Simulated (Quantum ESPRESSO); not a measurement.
# SrMn2P2: non-collinear starts

Wanted: energies and final angles of several spin textures of SrMn2P2

Calculated with Quantum ESPRESSO 7.5; LDA; plane waves with GBRV 1.5 LDA potentials, no spin-orbit coupling.

### Step 1. Set-up

The structure is trigonal, space group P-3m1 (No. 164). The conventional cell has a = 3.852 Å, b = 3.852 Å, c = 7.126 Å, α = 90.00°, β = 90.00°, γ = 120.00°. Nearest to Sr lie 6 P at 3.06 Å. Nearest to Mn lie 4 P at 2.27 to 2.32 Å. Nearest to P lie 4 Mn at 2.27 to 2.32 Å and 3 Sr at 3.06 Å. Farther neighbours are not listed.

Structure file:

```cif
data_structure
_symmetry_space_group_name_H-M 'P-3m1'
_symmetry_Int_Tables_number 164
_cell_length_a 3.8517
_cell_length_b 3.8517
_cell_length_c 7.1257
_cell_angle_alpha 90.000
_cell_angle_beta 90.000
_cell_angle_gamma 120.000
_cell_volume 91.55
loop_
_atom_site_label
_atom_site_type_symbol
_atom_site_symmetry_multiplicity
_atom_site_Wyckoff_symbol
_atom_site_fract_x
_atom_site_fract_y
_atom_site_fract_z
_atom_site_occupancy
Sr1 Sr 1 a 0.00000 0.00000 0.00000 1
Mn1 Mn 2 d 0.66667 0.33333 0.38777 1
P1 P 2 d 0.66667 0.33333 0.70594 1
```

The cell comes from Materials Project 2023-11-01, a database of computed structures, and need not be the stable phase.

### Step 2. Start 1: collinear parallel

pw.in

```
&CONTROL
  calculation = 'scf'
  prefix = 'pwscf'
  outdir = './tmp'
  pseudo_dir = './pseudo'
  disk_io = 'nowf'
/
&SYSTEM
  ibrav = 0
  celldm(1) = 8
  nat = 5
  ntyp = 3
  ecutwfc = 34
  ecutrho = 238
  nbnd = 68
  occupations = 'smearing'
  smearing = 'fd'
  degauss = 0.00734986
  noncolin = .true.
  starting_magnetization(1) = 0
  starting_magnetization(2) = 0.2333
  angle1(2) = 0
  angle2(2) = 0
  starting_magnetization(3) = 0
/
&ELECTRONS
  conv_thr = 1d-08
  electron_maxstep = 150
  mixing_beta = 0.3
/
ATOMIC_SPECIES
Sr     87.6200 sr_lda_v1.uspp.F.UPF
Mn     54.9380 mn_lda_v1.5.uspp.F.UPF
P      30.9738 p_lda_v1.5.uspp.F.UPF
CELL_PARAMETERS alat
   0.9098384949881    0.0000000000000    0.0000000000000
  -0.4549192474941    0.7879432500050    0.0000000000000
   0.0000000000000    0.0000000000000    1.6832137829217
ATOMIC_POSITIONS crystal
Sr      0.0000000000    0.0000000000    0.0000000000
Mn      0.6666666700    0.3333333300    0.3877740000
Mn      0.3333333300    0.6666666700    0.6122260000
P       0.6666666700    0.3333333300    0.7059410000
P       0.3333333300    0.6666666700    0.2940590000
K_POINTS automatic
5 5 3 0 0 0
```

Run with:

```
OMP_NUM_THREADS=1 mpirun -n 4 pw.x -nk 4 -in pw.in > pw.out
```

The program printed:

```text
Program PWSCF v.7.5 starts

     Message from routine setup:
     using ibrav=0 with symmetry is DISCOURAGED, use correct ibrav instead

     K-points division:     npool     =       4
     Subspace diagonalization in iterative solution of the eigenvalue problem:

     bravais-lattice index     =            0
     lattice parameter (alat)  =       8.0000  a.u.
     unit-cell volume          =     617.8293 (a.u.)^3
     number of atoms/cell      =            5
     number of atomic types    =            3
     number of electrons       =        50.00
     number of Kohn-Sham states=           68
     kinetic-energy cutoff     =      34.0000  Ry
     charge density cutoff     =     238.0000  Ry
     scf convergence threshold =      1.0E-08
     mixing beta               =       0.3000
     number of iterations used =            8  plain     mixing
     Exchange-correlation=  SLA  PZ   NOGX NOGC
                           (   1   1   0   0   0   0   0)
     Noncollinear calculation without spin-orbit

     celldm(1)=   8.000000  celldm(2)=   0.000000  celldm(3)=   0.000000
     celldm(4)=   0.000000  celldm(5)=   0.000000  celldm(6)=   0.000000

     crystal axes: (cart. coord. in units of alat)
               a(1) = (   0.909838   0.000000   0.000000 )
               a(2) = (  -0.454919   0.787943   0.000000 )
               a(3) = (   0.000000   0.000000   1.683214 )

     reciprocal axes: (cart. coord. in units 2 pi/alat)
               b(1) = (  1.099096  0.634563 -0.000000 )
               b(2) = (  0.000000  1.269127  0.000000 )
               b(3) = (  0.000000 -0.000000  0.594102 )

     PseudoPot. # 1 for Sr read from file:
     sr_lda_v1.uspp.F.UPF
     Pseudo is Ultrasoft + core correction, Zval = 10.0

     PseudoPot. # 2 for Mn read from file:
     mn_lda_v1.5.uspp.F.UPF
     Pseudo is Ultrasoft + core correction, Zval = 15.0

     PseudoPot. # 3 for P  read from file:
     p_lda_v1.5.uspp.F.UPF
     Pseudo is Ultrasoft + core correction, Zval =  5.0

     atomic species   valence    mass     pseudopotential
     Sr               10.00    87.62000     Sr( 1.00)
     Mn               15.00    54.93800     Mn( 1.00)
     P                 5.00    30.97380     P ( 1.00)

     12 Sym. Ops., with inversion, found

   Cartesian axes

     site n.     atom                  positions (alat units)
         1        Sr     tau(   1) = (   0.0000000   0.0000000   0.0000000  )
         2        Mn     tau(   2) = (   0.4549193   0.2626477   0.6527065  )
         3        Mn     tau(   3) = (  -0.0000000   0.5252955   1.0305072  )
         4        P      tau(   4) = (   0.4549193   0.2626477   1.1882496  )
         5        P      tau(   5) = (  -0.0000000   0.5252955   0.4949642  )

     number of k points=    12  Fermi-Dirac smearing, width (Ry)=  0.0073
                       cart. coord. in units 2pi/alat
        k(    1) = (   0.0000000   0.0000000   0.0000000), wk =   0.0133333
        k(    2) = (   0.0000000   0.0000000   0.1980339), wk =   0.0266667
        k(    3) = (   0.0000000   0.2538254   0.0000000), wk =   0.0800000
        k(    4) = (   0.0000000   0.2538254   0.1980339), wk =   0.0800000
        k(    5) = (   0.0000000   0.5076508   0.0000000), wk =   0.0800000
        [... 7 further k-points ...]

     Dense  grid:    38329 G-vectors     FFT dimensions: (  36,  36,  72)

     Smooth grid:    16591 G-vectors     FFT dimensions: (  27,  27,  50)

     Check: negative core charge=   -0.000017
     Generating pointlists ...
     new r_m :   0.2977 (alat units)  2.3818 (a.u.) for type    1
     new r_m :   0.2209 (alat units)  1.7673 (a.u.) for type    2
     new r_m :   0.2209 (alat units)  1.7673 (a.u.) for type    3

     Initial potential from superposition of free atoms

     starting charge      48.9725, renormalised to      50.0000

     negative rho (up, down):  6.586E-02 0.000E+00

 ==============================================================================
     atom number    1 relative position :    0.0000   0.0000   0.0000
     charge :     8.445650  (integrated on a sphere of radius 0.298)
     magnetization :          0.000000    0.000000    0.007443
     magnetization/charge:    0.000000    0.000000    0.000881
     polar coord.: r, theta, phi [deg] :     0.007443    0.000000  360.000000

 ==============================================================================

 ==============================================================================
     atom number    2 relative position :    0.4549   0.2626   0.6527
     charge :    13.050514  (integrated on a sphere of radius 0.221)
     magnetization :          0.000000    0.000000    2.984830
     magnetization/charge:    0.000000    0.000000    0.228714
     polar coord.: r, theta, phi [deg] :     2.984830    0.000000  360.000000

 ==============================================================================

 ==============================================================================
     atom number    3 relative position :   -0.0000   0.5253   1.0305
     charge :    13.050514  (integrated on a sphere of radius 0.221)
     magnetization :          0.000000    0.000000    2.984830
     magnetization/charge:    0.000000    0.000000    0.228714
     polar coord.: r, theta, phi [deg] :     2.984830    0.000000  360.000000

 ==============================================================================

 ==============================================================================
     atom number    4 relative position :    0.4549   0.2626   1.1882
     charge :     2.638299  (integrated on a sphere of radius 0.221)
     magnetization :          0.000000    0.000000    0.042877
     magnetization/charge:    0.000000    0.000000    0.016252
     polar coord.: r, theta, phi [deg] :     0.042877    0.000000  360.000000

 ==============================================================================

 ==============================================================================
     atom number    5 relative position :   -0.0000   0.5253   0.4950
     charge :     2.638299  (integrated on a sphere of radius 0.221)
     magnetization :          0.000000    0.000000    0.042877
     magnetization/charge:    0.000000    0.000000    0.016252
     polar coord.: r, theta, phi [deg] :     0.042877    0.000000  360.000000

 ==============================================================================
     Starting wfcs are   94 randomized atomic wfcs

     Self-consistent Calculation

     iteration #  1     ecut=    34.00 Ry     beta= 0.30
     Davidson diagonalization with overlap
     ethr =  1.00E-02,  avg # of iterations =  3.2

     negative rho (up, down):  6.551E-02 0.000E+00

     total energy              =    -523.58013800 Ry
     estimated scf accuracy    <       1.71407941 Ry

     total magnetization       =     0.00    -0.00     4.50 Bohr mag/cell
     absolute magnetization    =     4.86 Bohr mag/cell

     iteration #  2     ecut=    34.00 Ry     beta= 0.30
     Davidson diagonalization with overlap
     ethr =  3.43E-03,  avg # of iterations =  2.8

     negative rho (up, down):  6.555E-02 0.000E+00

     total energy              =    -523.72846777 Ry
     estimated scf accuracy    <       1.14793947 Ry

     total magnetization       =    -0.00    -0.00     4.44 Bohr mag/cell
     absolute magnetization    =     5.02 Bohr mag/cell

     [... further iterations left out ...]

     iteration # 14     ecut=    34.00 Ry     beta= 0.30
     Davidson diagonalization with overlap
     ethr =  8.38E-11,  avg # of iterations =  4.5

     negative rho (up, down):  6.708E-02 0.000E+00

     total energy              =    -523.94861190 Ry
     estimated scf accuracy    <       0.00000001 Ry

     total magnetization       =    -0.00    -0.00     3.73 Bohr mag/cell
     absolute magnetization    =     4.15 Bohr mag/cell

     iteration # 15     ecut=    34.00 Ry     beta= 0.30
     Davidson diagonalization with overlap
     ethr =  2.28E-11,  avg # of iterations =  3.4

     negative rho (up, down):  6.708E-02 0.000E+00

 ==============================================================================
     atom number    1 relative position :    0.0000   0.0000   0.0000
     charge :     8.088909  (integrated on a sphere of radius 0.298)
     magnetization :         -0.000000   -0.000000   -0.001818
     magnetization/charge:   -0.000000   -0.000000   -0.000225
     polar coord.: r, theta, phi [deg] :     0.001818  180.000000  360.000000

 ==============================================================================

 ==============================================================================
     atom number    2 relative position :    0.4549   0.2626   0.6527
     charge :    12.840973  (integrated on a sphere of radius 0.221)
     magnetization :         -0.000000    0.000000    1.772792
     magnetization/charge:   -0.000000    0.000000    0.138057
     polar coord.: r, theta, phi [deg] :     1.772792    0.000000  360.000000

 ==============================================================================

 ==============================================================================
     atom number    3 relative position :   -0.0000   0.5253   1.0305
     charge :    12.840973  (integrated on a sphere of radius 0.221)
     magnetization :         -0.000000    0.000000    1.772792
     magnetization/charge:   -0.000000    0.000000    0.138057
     polar coord.: r, theta, phi [deg] :     1.772792    0.000000  360.000000

 ==============================================================================

 ==============================================================================
     atom number    4 relative position :    0.4549   0.2626   1.1882
     charge :     2.662777  (integrated on a sphere of radius 0.221)
     magnetization :         -0.000000    0.000000   -0.064077
     magnetization/charge:   -0.000000    0.000000   -0.024064
     polar coord.: r, theta, phi [deg] :     0.064077  180.000000  360.000000

 ==============================================================================

 ==============================================================================
     atom number    5 relative position :   -0.0000   0.5253   0.4950
     charge :     2.662777  (integrated on a sphere of radius 0.221)
     magnetization :         -0.000000    0.000000   -0.064077
     magnetization/charge:   -0.000000    0.000000   -0.024064
     polar coord.: r, theta, phi [deg] :     0.064077  180.000000  360.000000

 ==============================================================================

     End of self-consistent calculation

     [... lines left out ...]
     the Fermi energy is    10.5873 ev

!    total energy              =    -523.94861190 Ry
     estimated scf accuracy    <          6.7E-10 Ry
     smearing contrib. (-TS)   =      -0.00927561 Ry
     internal energy E=F+TS    =    -523.93933629 Ry

     The total energy is F=E-TS. E is the sum of the following terms:
     one-electron contribution =    -350.02851342 Ry
     hartree contribution      =     193.79857824 Ry
     xc contribution           =     -82.68947366 Ry
     ewald contribution        =    -285.01992746 Ry

     total magnetization       =    -0.00    -0.00     3.73 Bohr mag/cell
     absolute magnetization    =     4.15 Bohr mag/cell

     convergence has been achieved in  15 iterations

=------------------------------------------------------------------------------=
   JOB DONE.
=------------------------------------------------------------------------------=
```

Run time: 36 s. Hardware: 4 MPI ranks of Intel Xeon 6975P-C (Granite Rapids), shared host; peak memory 0.57 GiB.

Spin moment in the atom's sphere by atom:

| atom | x (μB) | y (μB) | z (μB) | size |
| --- | --- | --- | --- | --- |
| Sr1 | 0.00 | 0.00 | 0.00 | 0.00 |
| Mn2 | 0.00 | 0.00 | 1.77 | 1.77 |
| Mn3 | 0.00 | 0.00 | 1.77 | 1.77 |
| P4 | 0.00 | 0.00 | -0.06 | 0.06 |
| P5 | 0.00 | 0.00 | -0.06 | 0.06 |

This step gave:

```
smearing term TS       : 0.1262 eV
magnetization          : 0, 0, 3.734 μB
absolute magnetization : 4.149 μB
final state            : ferromagnetic
```

### Step 3. Start 2: collinear alternating

Edit pw.in of step 2 so:

```diff
@@ -11,3 +11,3 @@
   nat = 5
-  ntyp = 3
+  ntyp = 4
   ecutwfc = 34
@@ -23,3 +23,6 @@
   angle2(2) = 0
-  starting_magnetization(3) = 0
+  starting_magnetization(3) = 0.2333
+  angle1(3) = 180
+  angle2(3) = 0
+  starting_magnetization(4) = 0
 /
@@ -32,3 +35,4 @@
 Sr     87.6200 sr_lda_v1.uspp.F.UPF
-Mn     54.9380 mn_lda_v1.5.uspp.F.UPF
+Mn1    54.9380 mn_lda_v1.5.uspp.F.UPF
+Mn2    54.9380 mn_lda_v1.5.uspp.F.UPF
 P      30.9738 p_lda_v1.5.uspp.F.UPF
@@ -40,4 +44,4 @@
 Sr      0.0000000000    0.0000000000    0.0000000000
-Mn      0.6666666700    0.3333333300    0.3877740000
-Mn      0.3333333300    0.6666666700    0.6122260000
+Mn1     0.6666666700    0.3333333300    0.3877740000
+Mn2     0.3333333300    0.6666666700    0.6122260000
 P       0.6666666700    0.3333333300    0.7059410000
```

The program printed:

```text
     [... lines left out ...]
Program PWSCF v.7.5 starts
     [... lines left out ...]
     number of atoms/cell      =            5
     [... lines left out ...]
     number of electrons       =        50.00
     number of Kohn-Sham states=           68
     kinetic-energy cutoff     =      34.0000  Ry
     charge density cutoff     =     238.0000  Ry
     scf convergence threshold =      1.0E-08
     [... lines left out ...]
     Noncollinear calculation without spin-orbit
     [... lines left out ...]
      6 Sym. Ops. (no inversion) found
     [... lines left out ...]
     number of k points=    16  Fermi-Dirac smearing, width (Ry)=  0.0073
     [... lines left out ...]
     iteration # 18     ecut=    34.00 Ry     beta= 0.30
     [... lines left out ...]
     atom number    1 relative position :    0.0000   0.0000   0.0000
     [... lines left out ...]
     magnetization :          0.000000    0.000000   -0.000000
     [... lines left out ...]
     atom number    2 relative position :    0.4549   0.2626   0.6527
     [... lines left out ...]
     magnetization :          0.000000   -0.000000    2.170859
     [... lines left out ...]
     atom number    3 relative position :   -0.0000   0.5253   1.0305
     [... lines left out ...]
     magnetization :         -0.000000    0.000000   -2.170750
     [... lines left out ...]
     atom number    4 relative position :    0.4549   0.2626   1.1882
     [... lines left out ...]
     magnetization :          0.000000   -0.000000    0.021541
     [... lines left out ...]
     atom number    5 relative position :   -0.0000   0.5253   0.4950
     [... lines left out ...]
     magnetization :         -0.000000    0.000000   -0.021546
     [... lines left out ...]
     the Fermi energy is    10.6450 ev
!    total energy              =    -523.95071601 Ry
     estimated scf accuracy    <          1.8E-09 Ry
     smearing contrib. (-TS)   =      -0.01017559 Ry
     [... lines left out ...]
     total magnetization       =     0.00     0.00     0.00 Bohr mag/cell
     absolute magnetization    =     5.10 Bohr mag/cell
     convergence has been achieved in  18 iterations
```

Elapsed: 52 s, on 4 MPI ranks; peak memory 0.61 GiB.

Spin moment in the atom's sphere by atom:

| atom | x (μB) | y (μB) | z (μB) | size |
| --- | --- | --- | --- | --- |
| Sr1 | 0.00 | 0.00 | 0.00 | 0.00 |
| Mn2 | 0.00 | 0.00 | 2.17 | 2.17 |
| Mn3 | 0.00 | 0.00 | -2.17 | 2.17 |
| P4 | 0.00 | 0.00 | 0.02 | 0.02 |
| P5 | 0.00 | 0.00 | -0.02 | 0.02 |

Numbers from this step:

| Property | Result |
| --- | --- |
| smearing term TS | 0.1384 eV |
| magnetization | 0, 0, 0 μB |
| absolute magnetization | 5.099 μB |
| final state | antiferromagnetic |

### Step 4. Start 3: random 1

Edit pw.in of step 3 so:

```diff
@@ -21,8 +21,9 @@
   starting_magnetization(2) = 0.2333
-  angle1(2) = 0
-  angle2(2) = 0
-  starting_magnetization(3) = 0.2333
-  angle1(3) = 180
-  angle2(3) = 0
+  angle1(2) = 53.2
+  angle2(2) = 71.656
+  starting_magnetization(3) = 0.2334
+  angle1(3) = 118.089
+  angle2(3) = -83.036
   starting_magnetization(4) = 0
+  nosym = .true.
 /
```

The program printed:

```text
     [... lines left out ...]
Program PWSCF v.7.5 starts
     [... lines left out ...]
     number of atoms/cell      =            5
     [... lines left out ...]
     number of electrons       =        50.00
     number of Kohn-Sham states=           68
     kinetic-energy cutoff     =      34.0000  Ry
     charge density cutoff     =     238.0000  Ry
     scf convergence threshold =      1.0E-08
     [... lines left out ...]
     Noncollinear calculation without spin-orbit
     [... lines left out ...]
     No symmetry found
     [... lines left out ...]
     number of k points=    75  Fermi-Dirac smearing, width (Ry)=  0.0073
     [... lines left out ...]
     iteration # 28     ecut=    34.00 Ry     beta= 0.30
     [... lines left out ...]
     atom number    1 relative position :    0.0000   0.0000   0.0000
     [... lines left out ...]
     magnetization :          0.000002   -0.000002   -0.000000
     [... lines left out ...]
     atom number    2 relative position :    0.4549   0.2626   0.6527
     [... lines left out ...]
     magnetization :          0.161655    1.811665    1.185497
     [... lines left out ...]
     atom number    3 relative position :   -0.0000   0.5253   1.0305
     [... lines left out ...]
     magnetization :         -0.159860   -1.812062   -1.184748
     [... lines left out ...]
     atom number    4 relative position :    0.4549   0.2626   1.1882
     [... lines left out ...]
     magnetization :          0.001572    0.017980    0.011748
     [... lines left out ...]
     atom number    5 relative position :   -0.0000   0.5253   0.4950
     [... lines left out ...]
     magnetization :         -0.001618   -0.017972   -0.011768
     [... lines left out ...]
     the Fermi energy is    10.6451 ev
!    total energy              =    -523.95071600 Ry
     estimated scf accuracy    <          3.7E-09 Ry
     smearing contrib. (-TS)   =      -0.01017492 Ry
     [... lines left out ...]
     total magnetization       =     0.00    -0.00     0.00 Bohr mag/cell
     absolute magnetization    =     5.10 Bohr mag/cell
     convergence has been achieved in  28 iterations
```

The job ended after 5.3 min (4 MPI ranks; peak memory 0.84 GiB; 21 min of CPU time).

Spin moment in the atom's sphere by atom:

| atom | x (μB) | y (μB) | z (μB) | size |
| --- | --- | --- | --- | --- |
| Sr1 | 0.00 | 0.00 | 0.00 | 0.00 |
| Mn2 | 0.16 | 1.81 | 1.19 | 2.17 |
| Mn3 | -0.16 | -1.81 | -1.18 | 2.17 |
| P4 | 0.00 | 0.02 | 0.01 | 0.02 |
| P5 | 0.00 | -0.02 | -0.01 | 0.02 |

Numbers from this step:

| Item | Value |
| --- | --- |
| smearing term TS | 0.1384 eV |
| magnetization | 0.002, 0, 0.001 μB |
| absolute magnetization | 5.099 μB |
| final state | antiferromagnetic |

[end of part 1 of 2]

[Logs and program files are shortened in this print: banners, set-up blocks, solver, clock and traceback lines can be left out without a mark of their own.]

[Logs are printed without paths, hosts, clocks, repeated set-up lines and the standing remarks that a program may print on its own settings, such as how far it seeks lower states.]

[Hosts, paths, dates, database ids (printed as entryN), source tags and the programs' standing remarks are cut or masked in the printed files.]

[Where a cell is said to come from a database of computed structures, the database is the Materials Project.]
